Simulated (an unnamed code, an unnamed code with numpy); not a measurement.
# CaO (Lime): Seebeck coefficient, 900 K against p-type doping, fitted and tested on a withheld row

System: CaO (Lime), 1 Ca and 1 O in the cell, space group Fm-3m. Cell as run: a = 3.403, b = 3.403, c = 3.403 Å, angles 60.0, 60.0, 60.0°, 2 atoms. From the study “Band extrema and thermoelectric coefficients of CaO (Lime)”.

Method: DFT PBE, scalar-relativistic, plane waves, PAW; PAW set soft_1 (unnamed code). Settings shared by all rows: cutoff 420 eV, Gaussian occupations. Semilocal functionals usually give gaps that are too small, and light masses that are too light along with them. The cell is held at the given size, where this functional leaves a pressure of 1.2 GPa; gaps, masses and elastic constants belong to that cell. Without spin–orbit coupling the valence top is threefold; the coupling would split off one band and change the heavy-hole masses.

Boltzmann transport in rigid bands with a constant relaxation time, without phonon drag. Mean of the diagonal.

Computed values, one withheld:

| p-type doping (cm⁻³) | Seebeck coefficient, 900 K (μV/K) |
| --- | --- |
| 1.000e17 | 1018.9 |
| 1.000e18 | 820.5 |
| 3.000e18 | ? |
| 1.000e19 | 622.2 |
| 3.000e19 | 527.8 |
| 1.000e20 | 424.9 |
| 3.000e20 | 332.7 |
| 1.000e21 | 237.4 |

Q: Choose a law, fit it, and give the withheld Seebeck coefficient, 900 K (p-type doping = 3.000e18 cm⁻³).

**Law.** For a non-degenerate semiconductor the Seebeck coefficient moves by (k/e) ln 10 = 198 μV/K for each decade of carriers, a straight line in log10 n. Only rows with |S| over 200 μV/K (a picked bound, near the onset of degeneracy) and past any maximum of |S| are used. In symbols, S = c0 + c1 log10 n, with Seebeck coefficient, 900 K in μV/K.

**Fit.** Least squares on 7 rows: the means are 19.2791 for log10 n and 569.2 for the value; the sums about the means are Sxx = 11.8636 and Sxy = -2327.66. So c1 = Sxy/Sxx = -196.201 and c0 = 569.2 − c1 × 19.2791 = 4351.8.

| p-type doping (cm⁻³) | log10 n | computed | fit | computed − fit |
| --- | --- | --- | --- | --- |
| 1.000e17 | 17 | 1018.9 | 1016.38 | 2.52 |
| 1.000e18 | 18 | 820.5 | 820.18 | 0.32 |
| 1.000e19 | 19 | 622.2 | 623.98 | -1.78 |
| 3.000e19 | 19.477 | 527.8 | 530.39 | -2.59 |
| 1.000e20 | 20 | 424.9 | 427.78 | -2.88 |
| 3.000e20 | 20.477 | 332.7 | 334.19 | -1.49 |
| 1.000e21 | 21 | 237.4 | 231.58 | 5.82 |

The slope is -196 μV/K a decade, 99 % of the non-degenerate 198.

**Prediction.** At p-type doping = 3.000e18 cm⁻³, log10 n = 18.477, so the law predicts 726.59 μV/K. The computed value is 725.9 μV/K, 0.69 below the prediction (0.1 % of it). The row lies between fitted rows, so this is an interpolation. The miss is smaller than the rms residual of the fit, 2.95.

Measured cost of this study's runs, whether or not they are used above (unnamed code, PBE, CaO, 2 atoms, cutoff 420 eV), all on 4 threads of Arm Neoverse V2, shared host:

| run | k-mesh | dense mesh | wall time |
| --- | --- | --- | --- |
| SCF | 6×6×6 | – | 0.23 s |
| SCF | 8×8×8 | – | 0.35 s |
| SCF, dense-mesh levels and bands, from a saved state | 8×8×8 | 18×18×18 | 0.9 s |
| SCF and states at listed k-points, from a saved state | 8×8×8 | – | 0.73 s |

Each time is that of one step. Some steps read the files of earlier runs, which need not all be listed here.

[Hosts, paths, dates, database ids (printed as entryN), source tags and the programs' standing remarks are cut or masked in the printed files.]
